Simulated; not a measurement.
**ScAl2 with Si on a Al site: unfolded bands**

How much of the parent's band structure survives the defect in ScAl2 with Si on a Al site?

Program: an electronic-structure code. Level of theory: DFT, PBEsol, plane-wave PAW, default files, scalar-relativistic. Results are calculated unless marked as measured.

Report form: the programs' logs are mostly left out.

## 1. The host crystal

Symmetry: Fd-3m, No. 227, cubic system. The conventional cell has a = 7.555 Å, b = 7.555 Å, c = 7.555 Å, α = 90.00°, β = 90.00°, γ = 90.00°. Nearest to Sc lie 12 Al at 3.13 Å and 4 Sc at 3.27 Å. Al has 6 Al at 2.67 Å and 6 Sc at 3.13 Å nearest. Farther neighbours are not listed.

As a file:

```cif
data_structure
_symmetry_space_group_name_H-M 'Fd-3m:1'
_symmetry_Int_Tables_number 227
_cell_length_a 7.5553
_cell_length_b 7.5553
_cell_length_c 7.5553
_cell_angle_alpha 90.000
_cell_angle_beta 90.000
_cell_angle_gamma 90.000
_cell_volume 431.28
loop_
_atom_site_label
_atom_site_type_symbol
_atom_site_symmetry_multiplicity
_atom_site_Wyckoff_symbol
_atom_site_fract_x
_atom_site_fract_y
_atom_site_fract_z
_atom_site_occupancy
Sc1 Sc 8 b 0.25000 0.75000 0.25000 1
Al1 Al 16 c 0.87500 0.87500 0.12500 1
```

## 2. The host crystal

The perfect host is the reference for the supercell.

File input.yaml:

```yaml
crystal:
  lattice:
    - [0.0, 3.7776526849, 3.7776526849]
    - [3.7776526849, 0.0, 3.7776526849]
    - [3.7776526849, 3.7776526849, 0.0]
  atoms:
    - { symbol: Sc, position: [0.25, 0.25, 0.25] }
    - { symbol: Sc, position: [0.0, 0.0, 0.0] }
    - { symbol: Al, position: [0.625, 0.625, 0.125] }
    - { symbol: Al, position: [0.625, 0.125, 0.625] }
    - { symbol: Al, position: [0.125, 0.625, 0.625] }
    - { symbol: Al, position: [0.625, 0.625, 0.625] }
kpoints:
  mp_grid: { grid: [6, 6, 6] }
scf:
  occupations: { method: fermi_dirac, width: 0.05 }
  n_extra_bands: 4
hamiltonian:
  xc: pbesol
  pseudopotentials: { kind: paw }
output:
  forces: true
  stress: true
```

Launch:

```bash
$ dft run input.yaml --threads 2 --pin off --max-ram 6144MiB --backend cpu --events-out ev --progress --plain --runs-dir out
```

Wall time 2 s (2 threads of Arm Neoverse N1, shared host); peak memory 0.36 GiB; 3.8 s of CPU time.

Numbers from this step:

| Quantity | Value |
| --- | --- |
| free energy | -6323.9017 eV |
| energy at zero smearing | -6323.8889 eV |
| smearing term TS | 0.02572 eV |
| Fermi energy | 8.933 eV |
| symmetry operations | 48 |
| pressure | -1.027 GPa |

The run ends at a pressure of -1.03 GPa.

## 3. Relaxation

System of this step: Sc8Al15Si. The cell holds 24 atoms: 8 Sc, 15 Al and 1 Si. Cell: a = 7.555 Å, b = 7.555 Å, c = 7.555 Å, α = 90.0°, β = 90.0°, γ = 90.0°. It derives from ScAl2. How the cell was made: dopant; site: Al; dopant: Si. Nearest the centre at fractional (0.125, 0.125, 0.625): Si22 at 0.00 Å, Al9 at 2.67 Å, Al19 at 2.67 Å, Al16 at 2.67 Å, Al18 at 2.67 Å, Al14 at 2.67 Å, Al10 at 2.67 Å, Sc1 at 3.13 Å.

Atoms near a foreign or missing neighbour move off the ideal sites, so they are relaxed first.

File input.yaml:

```yaml
crystal:
  lattice:
    - [7.5553053698, 0.0, 0.0]
    - [0.0, 7.5553053698, 0.0]
    - [0.0, 0.0, 7.5553053698]
  atoms:
    - { symbol: Sc, position: [0.25, 0.25, 0.25] }
    - { symbol: Sc, position: [0.75, 0.75, 0.25] }
    - { symbol: Sc, position: [0.75, 0.25, 0.75] }
    - { symbol: Sc, position: [0.25, 0.75, 0.75] }
    - { symbol: Sc, position: [0.0, 0.0, 0.0] }
    - { symbol: Sc, position: [0.5, 0.5, 0.0] }
    - { symbol: Sc, position: [0.5, 0.0, 0.5] }
    - { symbol: Sc, position: [0.0, 0.5, 0.5] }
    - { symbol: Al, position: [0.375, 0.375, 0.625] }
    - { symbol: Al, position: [0.875, 0.875, 0.625] }
    - { symbol: Al, position: [0.875, 0.375, 0.125] }
    - { symbol: Al, position: [0.375, 0.875, 0.125] }
    - { symbol: Al, position: [0.375, 0.625, 0.375] }
    - { symbol: Al, position: [0.875, 0.125, 0.375] }
    - { symbol: Al, position: [0.875, 0.625, 0.875] }
    - { symbol: Al, position: [0.375, 0.125, 0.875] }
    - { symbol: Al, position: [0.625, 0.375, 0.375] }
    - { symbol: Al, position: [0.125, 0.875, 0.375] }
    - { symbol: Al, position: [0.125, 0.375, 0.875] }
    - { symbol: Al, position: [0.625, 0.875, 0.875] }
    - { symbol: Al, position: [0.625, 0.625, 0.625] }
    - { symbol: Si, position: [0.125, 0.125, 0.625] }
    - { symbol: Al, position: [0.125, 0.625, 0.125] }
    - { symbol: Al, position: [0.625, 0.125, 0.125] }
kpoints:
  mp_grid: { grid: [4, 4, 4] }
scf:
  occupations: { method: fermi_dirac, width: 0.05 }
  n_extra_bands: 25
hamiltonian:
  xc: pbesol
  pseudopotentials: { kind: paw }
output:
  forces: true
relax:
  f_tol: 0.04
  max_steps: 40
```

Elapsed: 86 s, on 2 threads; peak memory 1.1 GiB.

This run has no spin polarisation although its electron count is odd.

Relaxation path:

```csv
step,energy less that of the first step (eV),largest force component (eV/Å)
1,0.0000,0.0786
2,-0.0036,0.0685
3,-0.0097,0.0027
```

The run keeps the 12 symmetry operations that it works with, so distortions that break them were not tested.

The atoms that moved most (Å):

```csv
atom,dx,dy,dz,length
Sc5,0.010,0.010,-0.014,0.019
Sc1,-0.010,-0.010,0.014,0.019
Sc3,0.014,-0.010,-0.010,0.019
Sc4,-0.010,0.014,-0.010,0.019
Sc8,0.010,-0.014,0.010,0.019
Sc7,-0.014,0.010,0.010,0.019
Al17,0.000,-0.005,0.005,0.007
Al13,-0.005,0.000,0.005,0.007
```

This step gave:

- free energy: -25392.6863 eV
- energy at zero smearing: -25392.6253 eV
- smearing term TS: 0.1220 eV
- Fermi energy: 9.021 eV
- symmetry operations: 12

The relaxation ends 0.4 meV an atom lower, with a largest force component of 0.0027 eV/Å.

## 4. Effective bands

The supercell folds the bands of 4 small cells together. Projecting each state on the small cell's wave vectors undoes that and gives the initial-state part of what angle-resolved photoemission maps, without matrix elements.

File input.yaml:

```yaml
crystal:
  lattice:
    - [7.5553053698, 0.0, 0.0]
    - [0.0, 7.5553053698, 0.0]
    - [0.0, 0.0, 7.5553053698]
  atoms:
    - { symbol: Sc, position: [0.2487142021, 0.2487142021, 0.2517879503] }
    - { symbol: Sc, position: [0.7499604414, 0.7499604414, 0.2499604414] }
    - { symbol: Sc, position: [0.7517879503, 0.2487142021, 0.7487142021] }
    - { symbol: Sc, position: [0.2487142021, 0.7517879503, 0.7487142021] }
    - { symbol: Sc, position: [0.0012857979, 0.0012857979, -0.0017879503] }
    - { symbol: Sc, position: [0.5000395586, 0.5000395586, 3.95586e-05] }
    - { symbol: Sc, position: [0.4982120497, 0.0012857979, 0.5012857979] }
    - { symbol: Sc, position: [0.0012857979, 0.4982120497, 0.5012857979] }
    - { symbol: Al, position: [0.3744948109, 0.3744948109, 0.6254079772] }
    - { symbol: Al, position: [0.8755051891, 0.8755051891, 0.6245920228] }
    - { symbol: Al, position: [0.8756999873, 0.3743000127, 0.125] }
    - { symbol: Al, position: [0.3743000127, 0.8756999873, 0.125] }
    - { symbol: Al, position: [0.3743000127, 0.625, 0.3756999873] }
    - { symbol: Al, position: [0.8755051891, 0.1245920228, 0.3755051891] }
    - { symbol: Al, position: [0.8756999873, 0.625, 0.8743000127] }
    - { symbol: Al, position: [0.3744948109, 0.1254079772, 0.8744948109] }
    - { symbol: Al, position: [0.625, 0.3743000127, 0.3756999873] }
    - { symbol: Al, position: [0.1245920228, 0.8755051891, 0.3755051891] }
    - { symbol: Al, position: [0.1254079772, 0.3744948109, 0.8744948109] }
    - { symbol: Al, position: [0.625, 0.8756999873, 0.8743000127] }
    - { symbol: Al, position: [0.625, 0.625, 0.625] }
    - { symbol: Si, position: [0.125, 0.125, 0.625] }
    - { symbol: Al, position: [0.125, 0.625, 0.125] }
    - { symbol: Al, position: [0.625, 0.125, 0.125] }
kpoints:
  mp_grid: { grid: [4, 4, 4] }
scf:
  occupations: { method: fermi_dirac, width: 0.05 }
  n_extra_bands: 25
hamiltonian:
  xc: pbesol
  pseudopotentials: { kind: paw }
output:
  forces: true
  stress: true
  dos:
    projected:
      site_lists:
        Sc1: [0, 2, 3, 4, 6, 7]
        Sc2: [1, 5]
        Al9: [8, 9, 13, 15, 17, 18]
        Al11: [10, 11, 12, 14, 16, 19]
        Al21: [20, 22, 23]
        Si22: [21]
    de: 0.05
    e_range: [-30, 12]
    method: { smearing: { sigma: 0.1, scheme: gaussian } }
  eigenstates:
    kpoints:
      - [0.0, 0.0, 0.0]
      - [0.0, 0.1, 0.0]
      - [0.0, 0.2, 0.0]
      - [0.0, 0.3, 0.0]
      - [0.0, 0.4, 0.0]
      - [0.0, 0.5, 0.0]
      # [... 32 more points ...]
      - [0.25, 0.0, 0.0]
      - [0.125, 0.0, 0.0]
    e_range: [-9.0, 4.0]
    unfold: { supercell_matrix: [[-1, 1, 1], [1, -1, 1], [1, 1, -1]] }
```

Run time: 2.6 min. Hardware: 2 threads; peak memory 1.5 GiB.

Numbers from this step:

* pressure: -2.042 GPa
* zero of energy: Fermi level
* share of occupied states in no projected shell: 0.0083 of the occupied states in the window
* DOS at the Fermi level: 15.52 states/eV/cell

A(k,E), total over k along the path and E. Zero: Fermi level.

Values in eV⁻¹, 12 rows by 16 columns, each cell a mean:
```
3.3 3.2 1.8 0.4 0.5 1.2 1.8 2.9 3.3 3.3 3.8 3.3 1.6 1.4 1.4 0.5
0.6 1.9 3.2 3.0 2.8 2.6 2.0 2.3 1.3 0.7 1.4 1.7 2.6 2.7 2.5 2.7
1.0 0.3 1.3 4.2 4.0 2.1 1.8 0.7 0.7 1.0 0.5 0.8 1.2 1.7 2.2 4.3
0.2 1.6 2.5 0.7 1.1 2.1 1.9 1.7 0.6 0.2 1.5 2.5 2.0 1.4 0.9 0.9
2.5 2.4 0.5 0.1 0.2 1.1 1.8 2.0 2.8 2.3 2.2 1.7 1.6 1.9 2.3 0.1
4.4 1.4 0.8 0.2 0.6 0.5 1.0 1.8 3.2 4.7 1.7 0.6 0.8 1.3 0.9 0.6
1.0 2.4 1.8 2.0 1.5 1.1 0.9 1.1 1.4 0.9 2.5 2.6 1.7 0.3 0.2 1.5
1.0 0.6 1.4 1.8 1.4 0.9 0.4 0.8 0.8 0.9 0.4 0.4 1.0 1.0 0.7 1.7
0.1 0.7 0.3 0.2 0.5 0.9 0.9 0.6 0.4 0.1 0.5 0.1 0.1 0.9 1.3 0.3
0.0 0.1 0.7 0.1 0.1 0.2 0.4 0.6 0.0 0.0 0.3 0.4 0.1 0.2 0.1 0.1
0.0 0.0 0.2 1.1 1.3 1.1 0.7 0.1 0.0 0.0 0.0 0.5 0.8 0.9 1.3 1.3
0.1 0.1 0.3 0.7 0.5 0.7 0.8 0.2 0.1 0.1 0.1 0.5 0.9 0.9 0.5 0.5
```
Columns: k along the path (Å⁻¹) from 0 to 3.73 (not evenly spaced); rows upwards: E (eV) from -8.7 to 2.68.

Peaks of A(k,E) at the labelled points: for each region the eleven nearest the zero at most, each over 6 % of that point's highest, less those above the energy where the solved bands run out; weight and spread sum the levels within three half widths or 0.3 eV, so near peaks share levels. Peaks of the spectral function, the first 40 of 55 rows:

```csv
point,weight on,E (eV),A (1/eV),weight near the peak,rms spread of levels (eV)
Γ,total,-4.22,2.986,0.939,0.033
Γ,total,-2.62,11.5,5.812,0.102
Γ,total,-1.78,6.59,1.975,0
Γ,total,0.26,3.272,1.029,0.033
Γ,total,2.08,7.179,2.948,0.088
X,total,-8.58,0.958,0.28,0
X,total,-7.56,4.397,1.665,0.092
X,total,-4.76,1.268,0.313,0
X,total,-4.36,2.735,1.687,0.122
X,total,-4.12,3.78,1.687,0.122
X,total,-3.58,4.939,1.954,0.061
X,total,0.24,5.716,2.324,0.107
X,total,0.66,9.125,4.656,0.138
X,total,0.8,8.589,5.658,0.146
X,total,0.96,7.84,3.66,0.1
U,total,-2.56,0.302,0.044,0.09
U,total,-1.92,2.734,0.88,0.076
U,total,-1.4,0.637,0.187,0.165
U,total,-0.82,4.508,1.791,0.061
U,total,-0.1,3.427,1.175,0.091
U,total,0.68,4.661,1.977,0.072
U,total,0.76,4.702,1.977,0.072
U,total,1.14,4.106,2.02,0.125
U,total,1.38,3.904,2.007,0.121
U,total,2.02,3.292,0.995,0.03
U,total,2.68,0.707,0.241,0.108
K,total,-2.56,0.302,0.044,0.09
K,total,-1.92,2.734,0.88,0.076
K,total,-1.4,0.637,0.187,0.165
K,total,-0.82,4.508,1.791,0.061
K,total,-0.1,3.427,1.175,0.091
K,total,0.68,4.661,1.977,0.072
K,total,0.76,4.702,1.977,0.072
K,total,1.14,4.106,2.02,0.125
K,total,1.38,3.904,2.007,0.121
K,total,2.02,3.292,0.995,0.03
K,total,2.68,0.707,0.241,0.108
L,total,-8.46,3.17,0.99,0.001
L,total,-7.34,2.719,0.855,0.024
L,total,-3.92,4.337,2.928,0.127
```

The DOS has structure finer than the step of the table below, so its rows give means over 2 eV, whole bins alone (the curve runs from -29.8 to 2.42 eV). Peaks (eV: height): total -27.9: 180, 1.6: 28.8; Al 3p -2.7: 8.10, -1.8: 10.3, -0.8: 8.13, -0.4: 5.78; Sc 3d 0.4: 11.3, 1.2: 15.3, 1.6: 18.8, 2.3: 15.1; Al 3s -8.8: 2.51, -8.4: 3.48, -7.0: 2.21, -3.7: 2.91; Sc 4s -5.1: 1.12, 0.0: 1.47, 1.1: 1.30, 1.5: 1.63.

* holds the states left over by the projection beside any projected weight of its own. Table of DOS by E, zero at the Fermi level; means over each step; 7 of 9 lines; values in states/eV/cell:

```csv
E (eV),total,Al 3p,Sc 3d,Al 3s,Sc 4s,Si 3p,Sc 4p*
-28,24.0,0.198,0.0222,0.0186,0.0192,0.00893,0
-26,0,0,0,0,0,0,0
-24,0,0,0,0,0,0,0
-22,0,0,0,0,0,0,0
-20,0,0,0,0,0,0,0
-18,0,0,0,0,0,0,0
-16,0,0,0,0,0,0,0
-14,0,0,0,0,0,0,0
-12,0,0,0,0,0,0,0
-10,1.11,0.280,0.0183,0.366,0.157,0.00368,0.00911
-8,4.41,1.78,0.190,1.88,0.259,0.144,0.0511
-6,4.06,2.23,0.250,0.992,0.284,0.201,0.0408
-4,7.92,4.08,0.935,1.79,0.423,0.476,0.122
-2,11.2,6.57,2.70,0.791,0.393,0.498,0.228
0,13.6,3.45,7.97,0.698,0.594,0.202,0.617
```

Simulated valence spectra by photon energy, shown to 13 eV, since a deeper line would dwarf them at some energies; the 100 % can be that line's tail at the edge; this run's widths, added to any smearing of the DOS itself: Gaussian 0.15 eV, Lorentzian 0.1 eV plus 0.03 an eV of depth. The intensity by binding energy, zero at the Fermi level; values in % of the maximum within 13 eV:

```csv
binding energy (eV),21.2 eV,40.8 eV,100 eV,1486.7 eV,9251.7 eV
-1,1.16,1.19,1.31,2.47,1.56
0,58.9,58.5,58.0,44.3,32.5
1,58.3,60.1,63.1,77.8,61.4
2,29.5,32.3,37.0,51.5,36.1
3,18.7,21.6,26.9,68.3,63.6
4,16.0,18.9,24.2,97.3,98.3
5,8.64,11.4,16.5,80.5,87.6
6,3.65,4.69,6.57,33.1,33.5
7,6.83,8.90,12.6,70.2,73.8
8,4.29,5.74,8.40,63.5,69.2
9,2.61,3.60,5.55,54.3,63.3
10,1.59,2.35,3.74,42.6,51.1
11,0.217,0.294,0.586,6.25,5.13
12,-,0.150,0.393,4.49,2.66
```

Maxima picked by a test of local sharpness, so broad peaks and shoulders can be missing; peaks within 0.45 eV of a curve's cut are left out. Valence peaks, by row, the first 40 of 43 rows:

```csv
photon energy (eV),binding energy (eV),height (% of the maximum within 13 eV),main shell,its share (%)
21.2,8.3,5.142,Al 3s,48.31
21.2,6.95,6.956,Sc 3d,60.54
21.2,3.75,19.93,Sc 3d,80.36
21.2,1.65,55.58,Sc 3d,93.8
21.2,0.8,77.92,Sc 3d,95.35
21.2,0.25,100,Sc 3d,97.81
40.8,8.3,6.994,Al 3s,47.73
40.8,6.95,9.04,Sc 3d,45.21
40.8,3.75,22.73,Sc 3d,68.39
40.8,1.65,58.86,Sc 3d,85.96
40.8,0.8,79.89,Sc 3d,90.25
40.8,0.25,100,Sc 3d,94.92
100,27.85,200.6,Sc 3p,99.61
100,9.7,6.143,Si 3s,34.27
100,8.35,10.46,Al 3s,48.08
100,6.95,12.76,Al 3p,31.71
100,3.75,27.82,Sc 3d,52.94
100,2.2,34.75,Sc 3d,63.1
100,1.65,64.13,Sc 3d,74.75
100,0.8,83.25,Sc 3d,82.06
100,0.25,100,Sc 3d,89.94
1487,27.85,3264,Sc 3p,99.94
1487,9.7,68.02,Si 3s,46.29
1487,8.4,88.69,Al 3s,78.8
1487,7,70.55,Al 3s,72.86
1487,5.05,81.18,Al 3s,56.3
1487,3.8,98.59,Al 3s,71.9
1487,2.75,72.3,Al 3s,44.23
1487,1.65,84.22,Al 3s,41.26
1487,0.8,100,Al 3s,45.02
1487,0.35,72.41,Sc 3d,35.73
9252,27.85,994,Sc 3p,99.81
9252,9.7,82.19,Si 3s,47.97
9252,8.4,100,Al 3s,80.81
9252,7,74.1,Al 3s,80.21
9252,5.05,88.76,Al 3s,59.54
9252,4.05,98.39,Al 3s,81.32
9252,3.8,98.87,Al 3s,82.91
9252,3.1,64.62,Al 3s,61.18
9252,2.8,63.35,Al 3s,59.28
```

(Continued in part 2 of 2.)

[Logs are printed without paths, hosts, clocks, repeated set-up lines and the standing remarks that a program may print on its own settings, such as how far it seeks lower states.]

[Hosts, paths, dates, database ids (printed as entryN), source tags and the programs' standing remarks are cut or masked in the printed files.]

[Maps of the electrostatic potential energy from the program leave out the sawtooth potential of an applied field or a dipole correction, so their vacuum need not be flat; work functions include it.]
